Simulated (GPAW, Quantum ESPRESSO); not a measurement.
# Core-hole calculation of the Ti K edge in TiAg (P4/mmm), part 2 of 5

Aim: the Ti K edge of TiAg (P4/mmm) by two routes, a Lanczos recursion (XSpectra) and a sum over empty bands (GPAW), to see which features are robust.

Quantum ESPRESSO 7.5 and GPAW 26.7.0; core-hole supercells, plane-wave PAW LDA.

So far. Step 2 (The field without a hole (Quantum ESPRESSO)): The mesh shows no gap, so the system is treated as a metal and the core electron is put at the Fermi level (neutral cell). Step 3 (Spectrum without a core hole, Ti atom 2 (Quantum …): Main maxima below 30 eV (height): 0.3 eV (0.53), 4.6 eV (0.55), 12.9 eV (1.60), 13.8 eV (1.53), 19.1 eV (1.93), 20.9 eV (1.20), 23.1 eV (1.25) and 24.6 eV (1.15). A K edge sees empty p states.

### Step 6. The atom with a core hole (Quantum ESPRESSO)

Level of this step: all-electron atom with a core hole and its PAW potential, LDA, scalar-relativistic (Quantum ESPRESSO).

The final state has one core electron fewer, so a PAW data set is made for an atom with that hole.

Contents of Ti.lda-nx-kjpaw-1sch.ld1.in:

```
&input
   title='Ti', zed=22., rel=1, iswitch=3, dft='PZ',
   config='1s1 2s2 2p6 3s2 3p6 4s2 4p0 3d3'
/
&inputp
   file_pseudopw='Ti.lda-nx-kjpaw-1sch.UPF', author='',
   lpaw=.true.,
   pseudotype=3,
   lloc=-1,
   rcloc=2.55,
   which_augfun='PSQ',
   rmatch_augfun_nc=.true.,
   nlcc=.true.,
   new_core_ps=.true.,
   rcore=1.3,
   tm=.true.,
   zval=5,
   lgipaw_reconstruction=.true., use_paw_as_gipaw=.true.
/
6
4S  1  0  2.00  0.00  2.00  2.75  0.0
4S  1  0  0.00  3.00  2.00  2.75  0.0
4P  2  1  0.00  0.00  2.00  2.75  0.0
4P  2  1  0.00  3.00  2.00  2.75  0.0
3D  3  2  3.00  0.00  1.20  2.30  0.0
3D  3  2  0.00  0.30  1.20  2.30  0.0
```

Command:

```sh
$ ld1.x < Ti.lda-nx-kjpaw-1sch.ld1.in > Ti.lda-nx-kjpaw-1sch.ld1.out
```

Output:

```text
     [... banner and references ...]
PAW data will be used for GIPAW calculation
     --------------------------- All-electron run ----------------------------

     Ti
     scalar relativistic calculation

     atomic number is 22.00
     dft =PZ   lsd =0 sic =0 latt =0  beta=0.20 tr2=1.0E-14
     Exchange-correlation= PZ
                           (   1   1   0   0   0   0   0)
     mesh =1177 r(mesh) = 100.37945 a.u. xmin = -7.00 dx = 0.01250
     1 Ry =  13.60569312 eV, c = 137.03599908

     n l     nl                  e(Ry)          e(Ha)          e(eV)
     1 0     1S 1( 1.00)      -374.7178      -187.3589     -5098.2948
     2 0     2S 1( 2.00)       -42.9237       -21.4619      -584.0067
     2 1     2P 1( 6.00)       -36.8948       -18.4474      -501.9799
[...]
final scf error:  6.8E-15 reached in  33 iterations

     Etot =   -1338.010109 Ry,    -669.005054 Ha,  -18204.554937 eV

     Ekin =    1346.381453 Ry,     673.190727 Ha,   18318.452881 eV
     Encl =   -3262.443540 Ry,   -1631.221770 Ha,  -44387.805635 eV
     Eh   =     646.983832 Ry,     323.491916 Ha,    8802.663471 eV
     Exc  =     -68.931854 Ry,     -34.465927 Ha,    -937.865654 eV

     normalization and overlap integrals

     s(1S/1S) =  1.000000  <r> =   0.0688  <r2> =    0.0063  r(max) =   0.0455
     s(1S/2S) = -0.002286
     s(1S/3S) = -0.000832
     s(1S/4S) = -0.000225
     s(2S/2S) =  1.000000  <r> =   0.3148  <r2> =    0.1171  r(max) =   0.2616
[...]
s(2P/2P) =  1.000000  <r> =   0.2756  <r2> =    0.0935  r(max) =   0.2089
     s(2P/3P) = -0.000380
     s(2P/4P) = -0.000075
     s(3S/3S) =  1.000000  <r> =   0.9657  <r2> =    1.0774  r(max) =   0.8365
[...]
Ekin =    1346.381453 Ry,     673.190727 Ha,   18318.452881 eV
     Encl =   -3262.443540 Ry,   -1631.221770 Ha,  -44387.805635 eV
     Eh   =     646.983832 Ry,     323.491916 Ha,    8802.663471 eV
     Exc  =     -68.931854 Ry,     -34.465927 Ha,    -937.865654 eV

     normalization and overlap integrals

[...]
s(2S/4S) = -0.000126
     s(2P/2P) =  1.000000  <r> =   0.2756  <r2> =    0.0935  r(max) =   0.2089
     s(2P/3P) = -0.000380
     s(2P/4P) = -0.000075
     s(3S/3S) =  1.000000  <r> =   0.9657  <r2> =    1.0774  r(max) =   0.8365
     s(3S/4S) = -0.000071
     s(3P/3P) =  1.000000  <r> =   1.0196  <r2> =    1.2276  r(max) =   0.8470
     s(3P/4P) = -0.000044
     s(4S/4S) =  1.000000  <r> =   3.3753  <r2> =   13.1721  r(max) =   2.7772
     s(4P/4P) =  1.000000  <r> =   4.6040  <r2> =   25.0284  r(max) =   3.6563
     s(3D/3D) =  1.000000  <r> =   1.4254  <r2> =    2.7477  r(max) =   0.8794

     ------------------------ End of All-electron run ------------------------

     ---------------------- Testing the pseudopotential ----------------------

     Ti
     scalar relativistic calculation

     atomic number is 22.00   valence charge is  5.00
     dft = SLA  PZ   NOGX NOGC   lsd =0 sic =0 latt =0  beta=0.20 tr2=1.0E-14
     mesh =1177 r(mesh) = 100.37945 xmin = -7.00 dx = 0.01250

     n l     nl             e AE (Ry)        e PS (Ry)    De AE-PS (Ry)
[...]
2 1     4P   1( 0.00)       -0.11621       -0.11621       -0.00000
     3 2     3D   1( 3.00)       -0.41875       -0.41875        0.00000

     eps = 3.2E-18  iter =  4

     Etot =   -1338.010109 Ry,    -669.005054 Ha,  -18204.554937 eV
     Etotps =   -75.760071 Ry,     -37.880035 Ha,   -1030.768272 eV

     Ekin =      31.303198 Ry,      15.651599 Ha,     425.901701 eV
     Encl =     -49.203353 Ry,     -24.601676 Ha,    -669.445716 eV
     Ehrt =      11.071937 Ry,       5.535969 Ha,     150.641378 eV
     Ecxc =     -68.931853 Ry,     -34.465926 Ha,    -937.865634 eV
     (Ecc =     -16.136390 Ry,      -8.068195 Ha,    -219.546775 eV)

     ---------------------- End of pseudopotential test ----------------------
```

Wall time 0.74 s (1 MPI rank of Arm Neoverse V1, shared host); peak memory 0.16 GiB.

Removing the core electron and adding it to the valence shell costs the free atom 4972.0 eV.

### Step 7. Supercell with XCH, Ti atom 2 (Quantum ESPRESSO)

The holes are 5.8 Å apart. The excited electron is kept in the cell, where it fills the lowest empty states and screens the hole.

Contents of scf.in:

```
&control
   calculation='scf', prefix='x', pseudo_dir='../pp', outdir='tmp', tprnfor=.true.
/
&system
   ibrav=0, nat=8, ntyp=3, nbnd=38
   ecutwfc=45, ecutrho=310
   occupations='smearing', smearing='mv', degauss=0.015
/
&electrons
   conv_thr=8.0e-08, electron_maxstep=120
   mixing_beta=0.5
/
ATOMIC_SPECIES
Ag 1.0 Ag.lda-n-kjpaw.UPF
Ti0 1.0 Ti.lda-nx-kjpaw-1sch.UPF
Ti 1.0 Ti.lda-nx-kjpaw.UPF
CELL_PARAMETERS angstrom
  2.90200000 2.90200000 4.07700000
  -2.90200000 2.90200000 -4.07700000
  -2.90200000 2.90200000 4.07700000
ATOMIC_POSITIONS crystal
Ag   0.00000000 0.00000000 0.00000000
Ag   0.50000000 0.50000000 0.00000000
Ag   0.00000000 0.50000000 0.50000000
Ag   0.50000000 0.00000000 0.50000000
Ti0  0.50000000 0.00000000 0.00000000
Ti   0.00000000 0.50000000 0.00000000
Ti   0.50000000 0.50000000 0.50000000
Ti   0.00000000 0.00000000 0.50000000
K_POINTS automatic
6 6 6 0 0 0
```

Command:

```sh
$ OMP_NUM_THREADS=1 mpirun --oversubscribe --bind-to none -np 4 pw.x -nk 4 -in scf.in > scf.out
```

Output:

```text
     [... banner and references ...]
[banner, memory and clock lines left out]
using ibrav=0 with symmetry is DISCOURAGED, use correct ibrav instead

     G-vector sticks info

     bravais-lattice index     =            0
     lattice parameter (alat)  =      10.9319  a.u.
     unit-cell volume          =     926.8130 (a.u.)^3
     number of atoms/cell      =            8
     number of atomic types    =            3
     number of electrons       =        61.00
     number of Kohn-Sham states=           38
     kinetic-energy cutoff     =      45.0000  Ry
     charge density cutoff     =     310.0000  Ry
     scf convergence threshold =      8.0E-08
     mixing beta               =       0.5000
     number of iterations used =            8  plain     mixing
     Exchange-correlation= SLA  PZ   NOGX NOGC
                           (   1   1   0   0   0   0   0)

     celldm(1)=  10.931888  celldm(2)=   0.000000  celldm(3)=   0.000000
     celldm(4)=   0.000000  celldm(5)=   0.000000  celldm(6)=   0.000000

     crystal axes: (cart. coord. in units of alat)
               a(1) = (   0.501650   0.501650   0.704765 )
               a(2) = (  -0.501650   0.501650  -0.704765 )
               a(3) = (  -0.501650   0.501650   0.704765 )

     reciprocal axes: (cart. coord. in units 2 pi/alat)
               b(1) = (  0.996710  0.996710 -0.000000 )
               b(2) = ( -0.000000  0.996710 -0.709456 )
               b(3) = ( -0.996710  0.000000  0.709456 )

     PseudoPot. #1 for Ag:     Pseudo is Projector augmented-wave + core cor, Zval = 11.0

     PseudoPot. #2 for Ti:     Pseudo is Projector augmented-wave + core cor, Zval =  5.0

[...]
estimated scf accuracy    <       0.00000050 Ry

     iteration # 33     ecut=    45.00 Ry     beta= 0.50
     Davidson diagonalization with overlap
     ethr =  8.14E-10,  avg # of iterations =  5.8

     End of self-consistent calculation

          k = 0.0000 0.0000 0.0000 (  4685 PWs)   bands (ev):

     2.9883   4.0065   4.2327   4.2880   4.2931   4.4007   4.4652   4.4652
     4.6615   4.6615   5.1139   5.6527   5.6527   5.7969   5.7969   5.8715
     5.8715   5.9306   5.9592   6.4761   7.1585   8.9241   8.9241   9.4981
     9.6743   9.8875   9.8967   9.9348   9.9679  10.1130  10.4041  10.4041
    11.4337  11.4337  11.6426  11.8339  12.0575  12.1556

     [... bands of 29 further k-points ...]

     the Fermi energy is    10.2777 ev

!    total energy              =   -1709.84976144 Ry
     total all-electron energy =    -48940.721546 Ry
     estimated scf accuracy    <       0.00000004 Ry
     smearing contrib. (-TS)   =      -0.00093896 Ry
     internal energy E=F+TS    =   -1709.84882248 Ry

     The total energy is F=E-TS. E is the sum of the following terms:
     one-electron contribution =     -20.29976475 Ry
     hartree contribution      =      83.21601207 Ry
     xc contribution           =    -170.58109615 Ry
     ewald contribution        =    -302.45787985 Ry
     one-center paw contrib.   =   -1299.72609381 Ry

     convergence has been achieved in  33 iterations

     Forces acting on atoms (cartesian axes, Ry/au):

     atom    1 type  1   force =     0.00000000    0.00000000    0.00000000
     atom    2 type  1   force =     0.00000000    0.00000000   -0.00000000
     atom    3 type  1   force =     0.00000000    0.00000000   -0.00000000
[...]
atom    7 type  3   force =     0.00000000    0.00000000    0.00000000
     atom    8 type  3   force =    -0.00000000   -0.00000000    0.00000000

     Total force =     0.000000     Total SCF correction =     0.000000

     XML data file, charge density, pseudopotentials, collected wavefunctions
```

It took 2 min on 4 MPI ranks; peak memory 0.2 GiB; 8 min of CPU time.

Energy with the hole: -665872.439 eV, cores included.

(Part 2 of 5 ends here.)

[Banner, clock and machine lines of the logs are left out without a mark of their own.]

[Logs are printed without paths, hosts, clocks, repeated set-up lines and the standing remarks that a program may print on its own settings, such as how far it seeks lower states.]

[Hosts, paths, dates, database ids (printed as entryN), source tags and the programs' standing remarks are cut or masked in the printed files.]

[Lists of maxima count a maximum above −3 eV only where it reaches 4 % of the highest in the window and stands out from its surroundings by 2 % of it (1.5 % where it reaches 55 %); shoulders and weaker maxima are passed over, and of the rest the first, up to two pre-edge ones and the few strongest are named.]
